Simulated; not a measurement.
## SnSe2 (P-3m1): mode 9 A2u against carriers, fitted and tested on a withheld row

System: SnSe2 (P-3m1), 2 Se and 1 Sn in the cell. Cell as run: a = 3.840, b = 3.840, c = 6.009 Å, angles 90.0, 90.0, 120.0°, 3 atoms. From the study “SnSe2 (P-3m1): zone-centre modes against carrier density”.

Method: DFT PBE+D3(BJ), scalar-relativistic, plane waves, PAW; PAW set soft_1. Settings shared by all rows: cutoff 420 eV. At 2 and 10 × 10²⁰ cm⁻³ the coarser mesh moves the optical modes by up to 0.45 cm⁻¹, a measure of the error left by the mesh there. The response is adiabatic: the carriers follow the ions at once. Where they cannot, as for a zone-centre mode faster than their scattering, measured shifts differ, and line shapes are not given here. The background stands for dopants without their size, scattering or local bonds, and the cell is that of the neutral crystal, although carriers also change the volume at rest, which would shift the modes as well. In a polar crystal the carriers also screen the field of the longitudinal modes, often the largest effect; only modes without that field are treated here.

Electrons count positive and holes negative; without the LO-TO term; modes are tracked from the neutral crystal by their patterns, and those within 0.3 cm⁻¹ of each other stand once; the cell of the neutral crystal is kept and the atoms are relaxed where symmetry leaves them free; all runs use 26×26×12 k points and Fermi-Dirac smearing of 0.03 eV.

Results; the value marked ? is withheld:

| carriers (10²⁰ cm⁻³) | mode 9 A2u (cm⁻¹) |
| --- | --- |
| 0 | 239.83 |
| 1 | 239.58 |
| 2 | 239.33 |
| 4 | 238.85 |
| 6 | 238.39 |
| 10 | ? |
| 15 | 236.34 |

Q: Fit the rows given and predict the mode 9 A2u at carriers = 10 10²⁰ cm⁻³.

**Law.** No simple law fixes the shift; it is smooth in the density once the band edge is well sampled, so an empirical parabola is fitted to the doped rows. In symbols, ω = c0 + c1 x + c2 x², x in 10²⁰ cm⁻³, with mode 9 A2u in cm⁻¹.

**Fit.** Least squares on 5 rows gives c0 = 239.818, c1 = -0.24367 and c2 = 7.8820e-4.

| carriers (10²⁰ cm⁻³) | computed | fit | computed − fit |
| --- | --- | --- | --- |
| 1 | 239.58 | 239.575 | 0.005 |
| 2 | 239.33 | 239.334 | -0.004 |
| 4 | 238.85 | 238.856 | -0.006 |
| 6 | 238.39 | 238.384 | 0.006 |
| 15 | 236.34 | 236.340 | 0.000 |

At x = 4 the slope c1 + 2 c2 x is -0.237 cm⁻¹ for each 10²⁰ cm⁻³.

**Prediction.** At carriers = 10 10²⁰ cm⁻³ the law predicts 237.460 cm⁻¹. The computed value is 237.51 cm⁻¹, 0.050 above the prediction (under 0.1 % of it). The row lies between fitted rows, so this is an interpolation. The miss is 11 times the rms residual of the fit, 0.005.

So the prediction fails: the law follows the fitted rows but not this one.

Wall times in the study that this comes from, which may hold more runs than are used here (PBE+D3(BJ), SnSe2, 3 atoms, cutoff 420 eV), all on 8 threads of Arm Neoverse N1, shared host:

| run | charge | k-mesh | runs | wall time |
| --- | --- | --- | --- | --- |
| cell relaxation | 0 | 6×6×4 to 12×12×6 | 4 | 4.8 to 16 s each |
| relaxation of atoms | -0.11508 to 0 | 26×26×12 | 7 | 73 to 95 s each |
| DFPT phonons | -0.11508 to 0 | 21×21×10 to 26×26×12 | 9 | 4.9 to 9.9 min each |

[Hosts, paths, dates, database ids (printed as entryN), source tags and the programs' standing remarks are cut or masked in the printed files.]
